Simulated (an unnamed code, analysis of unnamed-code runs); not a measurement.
# AlGaN2 (P3m1), nudged elastic band: V_Al hop (3.1 Å) (q = −3), part 3 of 5

Wanted: path and barrier of a jump of Al in AlGaN2 (P3m1) at charge −3. The case: V_Al hop (3.1 Å), in a cell of 72 host atoms with 1 Al taken out.

unnamed code; plane-wave PAW DFT, PBEsol; nudged elastic band between two relaxed defect structures at fixed charge in a uniform background.

So far: Set-up; Relaxation of the start point, charge −3; Relaxation of the end point, charge −3.

## 4. Nudged elastic band, charge −3

5 movable images are laid between the ends on a pair-potential path, which keeps atoms from colliding in the first guess. Each image feels the true force across the path and a spring force along it. The highest image is set to climb to the top of the path.

This step: plane-wave PAW DFT, PBEsol; nudged elastic band between two relaxed defect structures at fixed charge in a uniform background.

Input file qm3.neb/input.yaml:

```yaml
crystal:
  lattice:
    - [9.44005648, 0.0, 0.0]
    - [-4.72002824, 8.17532872, 0.0]
    - [0.0, 0.0, 10.19263602]
  atoms:
    - { symbol: Al, position: [-0.00371705, -0.00610739, 0.50131252] }
    - { symbol: Ga, position: [0.22120119, 0.11074559, 0.24972083] }
    - { symbol: "N", position: [0.22204794, 0.10997071, 0.05671868] }
    - { symbol: "N", position: [-0.00019172, 0.00031174, 0.31301273] }
    - { symbol: Al, position: [-0.00031789, -0.00141642, 0.99873656] }
    - { symbol: Ga, position: [0.2206679, 0.11131683, 0.74496866] }
    - { symbol: "N", position: [0.22068599, 0.1112828, 0.55425058] }
    - { symbol: "N", position: [-0.00040289, 0.00086949, 0.81451242] }
    - { symbol: Al, position: [-0.00046109, 0.33247668, 0.50004476] }
    - { symbol: Ga, position: [0.22264264, 0.44447328, 0.24947162] }
    - { symbol: "N", position: [0.22167313, 0.44346031, 0.0566971] }
    - { symbol: "N", position: [-0.00071508, 0.33268519, 0.31297492] }
    - { symbol: Al, position: [-0.00049031, 0.33251324, 0.99896519] }
    - { symbol: Ga, position: [0.22247916, 0.44453002, 0.74754024] }
    - { symbol: "N", position: [0.22065845, 0.4430433, 0.55585557] }
    - { symbol: "N", position: [-0.00075521, 0.33274432, 0.8133434] }
    - { symbol: Al, position: [-0.00362925, 0.66803933, 0.50136996] }
    - { symbol: Ga, position: [0.22123797, 0.77682437, 0.24981598] }
    - { symbol: "N", position: [0.22212858, 0.77740831, 0.05675786] }
    - { symbol: "N", position: [-0.00011649, 0.665736, 0.31324134] }
    - { symbol: Al, position: [-0.00021472, 0.66668909, 0.99871834] }
    - { symbol: Ga, position: [0.2206344, 0.77594379, 0.7449471] }
    - { symbol: "N", position: [0.22074862, 0.77469222, 0.55414748] }
    - { symbol: "N", position: [-0.00034984, 0.6650886, 0.81449631] }
    - { symbol: Al, position: [0.33266294, -0.00064545, 0.50180551] }
    - { symbol: Ga, position: [0.5551566, 0.11077408, 0.24981313] }
    - { symbol: "N", position: [0.55463019, 0.10990894, 0.05675021] }
    - { symbol: "N", position: [0.3325287, -0.00054068, 0.31383149] }
    - { symbol: Al, position: [0.33274177, -0.00071087, 0.99831922] }
    - { symbol: Ga, position: [0.55604779, 0.1113783, 0.74493251] }
    - { symbol: "N", position: [0.55734008, 0.11132536, 0.55412226] }
    - { symbol: "N", position: [0.3324702, -0.00045133, 0.81218925] }
    - { symbol: Al, position: [0.33809303, 0.33569135, 0.50131466] }
    - { symbol: Ga, position: [0.55624917, 0.44665755, 0.25197294] }
    - { symbol: "N", position: [0.55292768, 0.43875237, 0.05501486] }
    - { symbol: "N", position: [0.33164004, 0.33212041, 0.31303239] }
    - { symbol: Al, position: [0.3334413, 0.33235279, 0.99875778] }
    - { symbol: Ga, position: [0.55640542, 0.44722363, 0.74302132] }
    - { symbol: "N", position: [0.54401722, 0.42145733, 0.5623045] }
    - { symbol: "N", position: [0.33111356, 0.33240199, 0.81454428] }
    - { symbol: Al, position: [0.33830341, 0.66829926, 0.50143615] }
    - { symbol: Ga, position: [0.55612836, 0.77583706, 0.25204539] }
    - { symbol: "N", position: [0.55285141, 0.77917455, 0.05512402] }
    - { symbol: "N", position: [0.33154156, 0.66579166, 0.31328171] }
    - { symbol: Al, position: [0.33338213, 0.66685923, 0.99878533] }
    - { symbol: Ga, position: [0.55625948, 0.7757417, 0.74314645] }
    - { symbol: "N", position: [0.5447431, 0.78727259, 0.56219903] }
    - { symbol: "N", position: [0.33102193, 0.66535287, 0.81457516] }
    - { symbol: Al, position: [0.66369634, -0.00628366, 0.5014283] }
    - { symbol: Ga, position: [0.88747415, 0.10931411, 0.24945557] }
    - { symbol: "N", position: [0.88857728, 0.11035347, 0.05667464] }
    - { symbol: "N", position: [0.66614135, 0.0004078, 0.31328524] }
    - { symbol: Al, position: [0.66517111, -0.00135385, 0.99876393] }
    - { symbol: Ga, position: [0.88747363, 0.1095112, 0.74752567] }
    - { symbol: "N", position: [0.88895364, 0.11134848, 0.55584564] }
    - { symbol: "N", position: [0.66666362, 0.00100111, 0.81455682] }
    - { symbol: Al, position: [0.66397636, 0.33568409, 0.50137189] }
    - { symbol: Ga, position: [0.88763981, 0.44436161, 0.24950894] }
    - { symbol: "N", position: [0.8887167, 0.44331123, 0.05673101] }
    - { symbol: "N", position: [0.66629659, 0.33212961, 0.31322425] }
    - { symbol: Al, position: [0.66532824, 0.33224428, 0.99872646] }
    - { symbol: Ga, position: [0.88764639, 0.44432491, 0.74751047] }
[... 2 lines left out ...]
    - { symbol: Ga, position: [0.88532997, 0.77570504, 0.25191892] }
[... 2 lines left out ...]
    - { symbol: Al, position: [0.66613194, 0.66591416, 1.00666842] }
    - { symbol: Ga, position: [0.88475362, 0.77553583, 0.74303217] }
[... 2 lines left out ...]
total_charge: -3
basis:
  ecutwfc: 420
  xc_grid: 2
hamiltonian:
  xc: pbesol
kpoints:
  mp_grid: { grid: [1, 1, 1], shift: [0.25, 0.25, 0.25] }
scf:
  occupations: { method: fixed }
  max_iter: 120
output:
  forces: true
neb:
  images: 5
  f_tol: 0.04
  climbing: true
  initial_path: idpp
  max_iterations: 45
  order_check: false
  final_atoms:
    - { symbol: Al, position: [-0.00080502, -0.00069279, 0.50181678] }
    - { symbol: Ga, position: [0.22172291, 0.11071824, 0.24981403] }
[... 2 lines left out ...]
    - { symbol: Al, position: [-0.00072241, -0.00078223, 0.99832582] }
    - { symbol: Ga, position: [0.22259658, 0.11131584, 0.74494283] }
[... 2 lines left out ...]
    - { symbol: Al, position: [0.00469107, 0.33567788, 0.50132809] }
    - { symbol: Ga, position: [0.22285365, 0.4466089, 0.25198752] }
[... 2 lines left out ...]
    - { symbol: Al, position: [-1.752e-05, 0.33228967, 0.99874169] }
    - { symbol: Ga, position: [0.22301131, 0.44723088, 0.74301147] }
[... 2 lines left out ...]
    - { symbol: Al, position: [0.00486303, 0.66828843, 0.50143902] }
    - { symbol: Ga, position: [0.22272178, 0.77580981, 0.25208259] }
[... 2 lines left out ...]
    - { symbol: Al, position: [-8.465e-05, 0.66679822, 0.99877631] }
    - { symbol: Ga, position: [0.22282875, 0.77569266, 0.7431472] }
[... 2 lines left out ...]
    - { symbol: Al, position: [0.33023644, -0.00633116, 0.50143805] }
    - { symbol: Ga, position: [0.55406139, 0.10928937, 0.24946061] }
[... 2 lines left out ...]
    - { symbol: Al, position: [0.33171313, -0.00140978, 0.9987531] }
    - { symbol: Ga, position: [0.5540486, 0.109449, 0.74752142] }
[... 2 lines left out ...]
    - { symbol: Al, position: [0.33054224, 0.33559674, 0.50137469] }
    - { symbol: Ga, position: [0.55423156, 0.44431739, 0.24950743] }
[... 2 lines left out ...]
    - { symbol: Al, position: [0.33186702, 0.33216368, 0.99870514] }
    - { symbol: Ga, position: [0.5542086, 0.44426874, 0.74750311] }
[... 2 lines left out ...]
    - { symbol: Al, position: [0.66292589, 0.66798477, 0.50137892] }
    - { symbol: Ga, position: [0.55197908, 0.77570914, 0.25191542] }
[... 2 lines left out ...]
    - { symbol: Al, position: [0.33265196, 0.66583925, 1.00671099] }
    - { symbol: Ga, position: [0.55128128, 0.77547241, 0.74304487] }
[... 2 lines left out ...]
    - { symbol: Al, position: [0.66285957, -0.00613077, 0.50132519] }
    - { symbol: Ga, position: [0.88778239, 0.1107244, 0.249741] }
[... 2 lines left out ...]
    - { symbol: Al, position: [0.66621879, -0.00144756, 0.99874413] }
    - { symbol: Ga, position: [0.88723357, 0.11124739, 0.74496256] }
[... 2 lines left out ...]
    - { symbol: Al, position: [0.66610924, 0.33243554, 0.50006739] }
    - { symbol: Ga, position: [0.8892222, 0.44443146, 0.24946446] }
    - { symbol: "N", position: [0.88821255, 0.44340346, 0.05668867] }
    - { symbol: "N", position: [0.66588662, 0.33265709, 0.31298841] }
    - { symbol: Al, position: [0.66604886, 0.33245532, 0.99897028] }
    - { symbol: Ga, position: [0.88905754, 0.4444782, 0.74754306] }
    - { symbol: "N", position: [0.88723609, 0.44301742, 0.55585137] }
    - { symbol: "N", position: [0.66581791, 0.33269287, 0.81333454] }
    - { symbol: Ga, position: [0.88781152, 0.77678948, 0.24983049] }
    - { symbol: "N", position: [0.88866843, 0.7773445, 0.05676272] }
    - { symbol: "N", position: [0.66646908, 0.66569037, 0.31325325] }
    - { symbol: Al, position: [0.66632519, 0.66660795, 0.99871293] }
    - { symbol: Ga, position: [0.88717735, 0.77588597, 0.74492799] }
    - { symbol: "N", position: [0.88732405, 0.77466221, 0.55413202] }
    - { symbol: "N", position: [0.66619483, 0.66503358, 0.8144843] }
```

On the command line:

```bash
> dft run input.yaml --threads 4 --pin off --max-ram 14131MiB --backend cpu --events-out ev --progress --plain --runs-dir out
```

Numbers of over 12 decimals in the logs are rounded to 6 here.

What it wrote:

```text
[...]
Warning: neb: disabling space-group detection — the band's intermediate images generally break the endpoint symmetry, so the full k-mesh is solved, and no spatial operation symmetrises the density, except that a semilocal band can use its path's symmetry [...]
[...]
parallel-image band execution: 4 concurrent image workers
NEB image 0
Crystal: 71 atoms, lattice volume = 786.622 Å³
Basis set: ecut = 420 eV, 15335 PW (Γ), exchange–correlation on 128×128×144 points (8 copies of the dense FFT grid, shifted against one another)
Bands: 305, of which v1, the nominal top of the filled ones, is band 234 counted from 1 (233 counted from 0)
Symmetry: 1 space group operations
k-points: 1
[...]
SCF iter   1: F=—  HF=-89960.830467 eV  |F-HF|=—  |Δ(HF+E_count)|=         —  Δρ=3.00e-2  dr2=5.49e0  ethr=1.77e-3  ⟨swp⟩=5.0  Hψ=1004  notcnv=0  defer=69
[...]
SCF iter  11: F=-89958.725571 eV  HF=-89958.725571 eV  |F-HF|=9.60e-10  |Δ(HF+E_count)|=   7.40e-8  Δρ=1.58e-6  dr2=2.55e-8  ethr=2.14e-11  ⟨swp⟩=4.0  Hψ=991  notcnv=0
SCF 1 converged in 11 iterations: F = -89958.725571 eV  dr2 = 2.55e-8
[...]
NSCF: frozen V_eff on 1 k-points
NEB image 6
SCF iter   1: F=—  HF=-89960.830448 eV  |F-HF|=—  |Δ(HF+E_count)|=         —  Δρ=3.00e-2  dr2=5.49e0  ethr=1.77e-3  ⟨swp⟩=5.0  Hψ=1004  notcnv=0  defer=69
[...]
SCF iter  11: F=-89958.725564 eV  HF=-89958.725564 eV  |F-HF|=1.50e-9  |Δ(HF+E_count)|=   7.24e-8  Δρ=1.59e-6  dr2=2.58e-8  ethr=2.14e-11  ⟨swp⟩=4.0  Hψ=991  notcnv=0
SCF 2 converged in 11 iterations: F = -89958.725564 eV  dr2 = 2.58e-8
[...]
NEB end point (image 0): max|allowed force component| = 4.665e-3 eV/Å (the criterion of neb.relax_end_points is 1.000e-2)
NEB end point (image 6): max|allowed force component| = 9.868e-3 eV/Å (the criterion of neb.relax_end_points is 1.000e-2)
NEB image 1
SCF iter   1: F=—  HF=-89959.234701 eV  |F-HF|=—  |Δ(HF+E_count)|=         —  Δρ=3.00e-2  dr2=5.56e0  ethr=1.77e-3  ⟨swp⟩=5.0  Hψ=1005  notcnv=0  defer=69
[...]
SCF iter  11: F=-89957.121629 eV  HF=-89957.121629 eV  |F-HF|=3.29e-9  |Δ(HF+E_count)|=   6.38e-8  Δρ=1.42e-6  dr2=1.93e-8  ethr=2.14e-11  ⟨swp⟩=4.0  Hψ=989  notcnv=0
SCF 3 converged in 11 iterations: F = -89957.121629 eV  dr2 = 1.93e-8
NEB image 2
SCF iter   1: F=—  HF=-89957.018039 eV  |F-HF|=—  |Δ(HF+E_count)|=         —  Δρ=3.02e-2  dr2=5.78e0  ethr=1.77e-3  ⟨swp⟩=5.0  Hψ=1005  notcnv=0  defer=68
[...]
SCF iter  11: F=-89954.850970 eV  HF=-89954.850970 eV  |F-HF|=1.65e-8  |Δ(HF+E_count)|=   5.31e-8  Δρ=1.80e-6  dr2=2.85e-8  ethr=2.14e-11  ⟨swp⟩=4.0  Hψ=989  notcnv=0
SCF 4 converged in 11 iterations: F = -89954.850970 eV  dr2 = 2.85e-8
NEB image 3
SCF iter   1: F=—  HF=-89956.127684 eV  |F-HF|=—  |Δ(HF+E_count)|=         —  Δρ=3.04e-2  dr2=6.02e0  ethr=1.77e-3  ⟨swp⟩=5.0  Hψ=1005  notcnv=0  defer=68
[...]
SCF iter  10: F=-89953.894012 eV  HF=-89953.894012 eV  |F-HF|=1.78e-8  |Δ(HF+E_count)|=   4.52e-7  Δρ=3.01e-6  dr2=7.77e-8  ethr=2.14e-11  ⟨swp⟩=3.0  Hψ=1232  notcnv=0
SCF 5 converged in 10 iterations: F = -89953.894012 eV  dr2 = 7.77e-8
NEB image 4
SCF iter   1: F=—  HF=-89957.028619 eV  |F-HF|=—  |Δ(HF+E_count)|=         —  Δρ=3.02e-2  dr2=5.80e0  ethr=1.77e-3  ⟨swp⟩=5.0  Hψ=1005  notcnv=0  defer=68
[...]
SCF iter  11: F=-89954.856953 eV  HF=-89954.856953 eV  |F-HF|=1.53e-8  |Δ(HF+E_count)|=   5.44e-8  Δρ=1.78e-6  dr2=2.80e-8  ethr=2.14e-11  ⟨swp⟩=4.0  Hψ=989  notcnv=0
SCF 6 converged in 11 iterations: F = -89954.856953 eV  dr2 = 2.80e-8
NEB image 5
SCF iter   1: F=—  HF=-89959.241298 eV  |F-HF|=—  |Δ(HF+E_count)|=         —  Δρ=3.01e-2  dr2=5.57e0  ethr=1.77e-3  ⟨swp⟩=5.0  Hψ=1005  notcnv=0  defer=69
[...]
SCF iter  11: F=-89957.124788 eV  HF=-89957.124788 eV  |F-HF|=2.36e-9  |Δ(HF+E_count)|=   6.07e-8  Δρ=1.41e-6  dr2=1.95e-8  ethr=2.14e-11  ⟨swp⟩=4.0  Hψ=989  notcnv=0
SCF 7 converged in 11 iterations: F = -89957.124788 eV  dr2 = 1.95e-8
NEB iter   1: max|band force component| = 7.273e0 eV/Å  barrier→ = 4.8316 eV  barrier← = 4.8316 eV  Δτ_max = 0.1975 Å  (76 SCF iters)
[... from here on, the SCF cycles and remarks between the steps are left out ...]
NEB iter   2: max|band force component| = 3.965e0 eV/Å  barrier→ = 2.9269 eV  barrier← = 2.9269 eV  Δτ_max = 0.2000 Å  (43 SCF iters)
NEB iter   3: max|band force component| = 1.646e0 eV/Å  barrier→ = 2.1913 eV  barrier← = 2.1913 eV  Δτ_max = 0.1382 Å  (45 SCF iters)
NEB iter   4: max|band force component| = 1.543e0 eV/Å  barrier→ = 2.2250 eV  barrier← = 2.2250 eV  Δτ_max = 0.0676 Å  (40 SCF iters)
NEB iter   5: max|band force component| = 3.018e-1 eV/Å  barrier→ = 2.1131 eV  barrier← = 2.1131 eV  CI = image 3  Δτ_max = 0.0252 Å  (40 SCF iters)
NEB iter   6: max|band force component| = 1.601e-1 eV/Å  barrier→ = 2.1037 eV  barrier← = 2.1037 eV  CI = image 3  Δτ_max = 0.0288 Å  (33 SCF iters)
NEB iter   7: max|band force component| = 4.857e-2 eV/Å  barrier→ = 2.0990 eV  barrier← = 2.0990 eV  CI = image 3  Δτ_max = 0.0145 Å  (30 SCF iters)
NEB iter   8: max|band force component| = 2.194e-2 eV/Å  barrier→ = 2.0988 eV  barrier← = 2.0988 eV  CI = image 3  Δτ_max = 0.0000 Å  (30 SCF iters)
SCF converged after 6 iterations
Free energy (F): -89956.626808 eV
[...]
Internal energy: -89956.626808 eV  (E = F + TS)
E sigma→0 (E₀):  -89956.626808 eV
Fermi energy:    9.609453 eV
[...]
--- Forces (eV/Å), atoms counted from 1 ---
  atom   1  Al    -0.00213570     0.00286292    -0.00637408
  atom   2  Ga    -0.00222705     0.00065009    -0.00065430
  [... 12 atoms left out ...]
  atom  15  N     -0.00471085     0.00914584     0.00021616
  [... 17 atoms left out ...]
  atom  33  Al     0.00833998    -0.00132745    -0.01529985
  [... 5 atoms left out ...]
  atom  39  N      0.00446240     0.00089315     0.01108812
  [... 1 atom left out ...]
  atom  41  Al     0.01875576     0.00139984    -0.00310510
  atom  42  Ga     0.01032684    -0.00121022    -0.00449170
  [... 1 atom left out ...]
  atom  44  N     -0.01156606     0.00067416     0.00313111
  [... 1 atom left out ...]
  atom  46  Ga     0.00147319    -0.00785233     0.01299708
  atom  47  N     -0.00279356    -0.00077924    -0.00881216
  [... 1 atom left out ...]
  atom  49  Al     0.00100751    -0.00034785    -0.00949322
  [... 17 atoms left out ...]
  atom  67  N      0.00318190     0.00467397    -0.00067394
  [... 4 atoms left out ...]
  max |Σ_I F_I| component: 4.38e-5 eV/Å
--- Band table (eV) ---
[...]
this run last wrote the band of iteration 8 to <dir>
--- NEB band (7 images, 8 band iterations, 337 SCF iterations) ---
  forward barrier  = 2.098763 eV
  backward barrier = 2.098756 eV
  climbing image's point = of an order that was not read
  energies are F+E_penalty+E_count in eV, relative to image 0
  image     s (Å)  Δ vs image 0  max|band force component| (eV/Å)
      0    0.0000      0.000000                                 —
      1    0.6147      0.757191                          7.625e-3
      2    1.2294      1.871678                          1.797e-2
  *   3    1.8443      2.098763                          1.529e-2
      4    2.4729      1.874281                          2.194e-2
      5    3.1015      0.792866                          7.909e-3
      6    3.7301      0.000007                                 —
  climbing-image geometry (image 3):
  cell:  # Å, volume = 786.6224 Å³
    - [9.44005648, 0.0, 0.0]
    - [-4.72002824, 8.17532872, 0.0]
    - [0.0, 0.0, 10.19263602]
  atoms:
    - { symbol: Al, position: [-0.009305, -0.010198, 0.504115] }
    - { symbol: Ga, position: [0.216073, 0.100133, 0.249355] }
    - { symbol: N, position: [0.219929, 0.106641, 0.056966] }
    - { symbol: N, position: [-0.004910, -0.003230, 0.315260] }
    - { symbol: Al, position: [-0.003844, -0.004533, 1.001488] }
    - { symbol: Ga, position: [0.218759, 0.105703, 0.749202] }
    - { symbol: N, position: [0.215121, 0.097500, 0.558624] }
    - { symbol: N, position: [-0.003360, -0.001161, 0.816487] }
    - { symbol: Al, position: [0.013653, 0.345825, 0.500166] }
    - { symbol: Ga, position: [0.224608, 0.443272, 0.247769] }
    - { symbol: N, position: [0.222660, 0.442087, 0.054983] }
    - { symbol: N, position: [0.002737, 0.336594, 0.312733] }
    - { symbol: Al, position: [0.001807, 0.334491, 0.996753] }
    - { symbol: Ga, position: [0.228923, 0.449685, 0.740185] }
    - { symbol: N, position: [0.236143, 0.440407, 0.550876] }
    - { symbol: N, position: [0.004157, 0.337553, 0.810974] }
    - { symbol: Al, position: [0.003208, 0.672888, 0.505442] }
    - { symbol: Ga, position: [0.226896, 0.768838, 0.263740] }
    - { symbol: N, position: [0.223012, 0.774958, 0.063785] }
    - { symbol: N, position: [-0.001319, 0.665101, 0.315633] }
    - { symbol: Al, position: [0.000458, 0.667985, 1.004092] }
    - { symbol: Ga, position: [0.221915, 0.775263, 0.741376] }
    - { symbol: N, position: [0.216578, 0.779611, 0.559200] }
    - { symbol: N, position: [0.000176, 0.668135, 0.819267] }
    - { symbol: Al, position: [0.331610, -0.010172, 0.504196] }
    - { symbol: Ga, position: [0.555177, 0.113674, 0.250448] }
    - { symbol: N, position: [0.555802, 0.112607, 0.057136] }
    - { symbol: N, position: [0.333746, -0.003169, 0.315314] }
    - { symbol: Al, position: [0.332163, -0.004364, 1.001494] }
    - { symbol: Ga, position: [0.555048, 0.113894, 0.745738] }
    - { symbol: N, position: [0.558185, 0.120895, 0.554676] }
    - { symbol: N, position: [0.334205, -0.000935, 0.816511] }
    - { symbol: Al, position: [0.320594, 0.307938, 0.501059] }
    - { symbol: Ga, position: [0.550930, 0.443026, 0.248031] }
    - { symbol: N, position: [0.552897, 0.441800, 0.055157] }
    - { symbol: N, position: [0.327434, 0.322882, 0.312370] }
    - { symbol: Al, position: [0.331399, 0.329745, 0.997165] }
    - { symbol: Ga, position: [0.553106, 0.449300, 0.740069] }
    - { symbol: N, position: [0.537406, 0.439195, 0.551110] }
    - { symbol: N, position: [0.331369, 0.330609, 0.813054] }
    - { symbol: Al, position: [0.474793, 0.621516, 0.470917] }
    - { symbol: Ga, position: [0.559417, 0.786312, 0.237528] }
    - { symbol: N, position: [0.558045, 0.782351, 0.048447] }
    - { symbol: N, position: [0.347309, 0.660905, 0.312589] }
    - { symbol: Al, position: [0.332522, 0.666047, 0.998727] }
    - { symbol: Ga, position: [0.557344, 0.782476, 0.745572] }
    - { symbol: N, position: [0.569271, 0.802964, 0.566386] }
    - { symbol: N, position: [0.333730, 0.666752, 0.815160] }
    - { symbol: Al, position: [0.669419, 0.006080, 0.501298] }
    - { symbol: Ga, position: [0.890761, 0.113779, 0.250357] }
[...]
- { symbol: Al, position: [0.668830, 0.004709, 0.996960] }
    - { symbol: Ga, position: [0.890953, 0.113907, 0.745732] }
[...]
- { symbol: Al, position: [0.665337, 0.345689, 0.500264] }
    - { symbol: Ga, position: [0.888926, 0.445350, 0.249696] }
    - { symbol: N, position: [0.888075, 0.442484, 0.056484] }
    - { symbol: N, position: [0.666458, 0.336491, 0.312773] }
    - { symbol: Al, position: [0.665701, 0.334340, 0.996861] }
    - { symbol: Ga, position: [0.890581, 0.448748, 0.748070] }
    - { symbol: N, position: [0.889745, 0.445684, 0.556540] }
    - { symbol: N, position: [0.665892, 0.337324, 0.811133] }
    - { symbol: Ga, position: [0.873684, 0.768491, 0.264079] }
    - { symbol: N, position: [0.885360, 0.774799, 0.063892] }
    - { symbol: N, position: [0.644958, 0.660122, 0.312776] }
    - { symbol: Al, position: [0.666434, 0.665788, 0.998807] }
    - { symbol: Ga, position: [0.885145, 0.775012, 0.741280] }
    - { symbol: N, position: [0.897728, 0.780167, 0.559278] }
    - { symbol: N, position: [0.664980, 0.666379, 0.815238] }
```

Wall time 14 min (4 threads of Arm Neoverse V1, shared host); peak memory 4.9 GiB; 37 min of CPU time.

Images along the path:

```csv
image,path (Å),energy (eV),"Al41: x, y, z (Å)"
0,0.000,0.0000,"0.039, 5.464, 5.111"
1,0.615,0.7572,"0.454, 5.344, 5.016"
2,1.229,1.8717,"0.982, 5.166, 4.883"
3,1.844,2.0988,"1.548, 5.081, 4.800"
4,2.473,1.8743,"2.133, 5.151, 4.883"
5,3.102,0.7929,"2.675, 5.330, 5.014"
6,3.730,0.0000,"3.105, 5.461, 5.110"
```

Read from the output:

* free energy: -89956.6268 eV
* barrier forward: 2.099 eV
* barrier backward: 2.099 eV
* end less start: 7.13e-6 eV
* hop length: 3.066 Å

Track of the atom that was set to move:

| image | x (Å) | y (Å) | z (Å) | nearest neighbour | distance (Å) |
| --- | --- | --- | --- | --- | --- |
| 0 | 0.039 | 5.464 | 5.111 | N | 1.804 |
| 1 | 0.454 | 5.344 | 5.016 | N | 1.777 |
| 2 | 0.982 | 5.166 | 4.883 | N | 1.758 |
| 3 | 1.548 | 5.081 | 4.8 | N | 1.774 |
| 4 | 2.133 | 5.151 | 4.883 | N | 1.756 |
| 5 | 2.675 | 5.33 | 5.014 | N | 1.771 |
| 6 | 3.105 | 5.461 | 5.11 | N | 1.8 |

The band met its tolerance of 0.04 eV/Å after 8 iterations, with image 3 on top (the start counts as 0). Al41, which moves farthest between the ends, has 4 N at 1.80 to 1.92 Å nearest at the start and 1 N at 1.77 Å at the top.

(Continued in part 4 of 5.)

[Logs are printed without paths, hosts, clocks, repeated set-up lines and the standing remarks that a program may print on its own settings, such as how far it seeks lower states.]

[Hosts, paths, dates, database ids (printed as entryN), source tags and the programs' standing remarks are cut or masked in the printed files.]
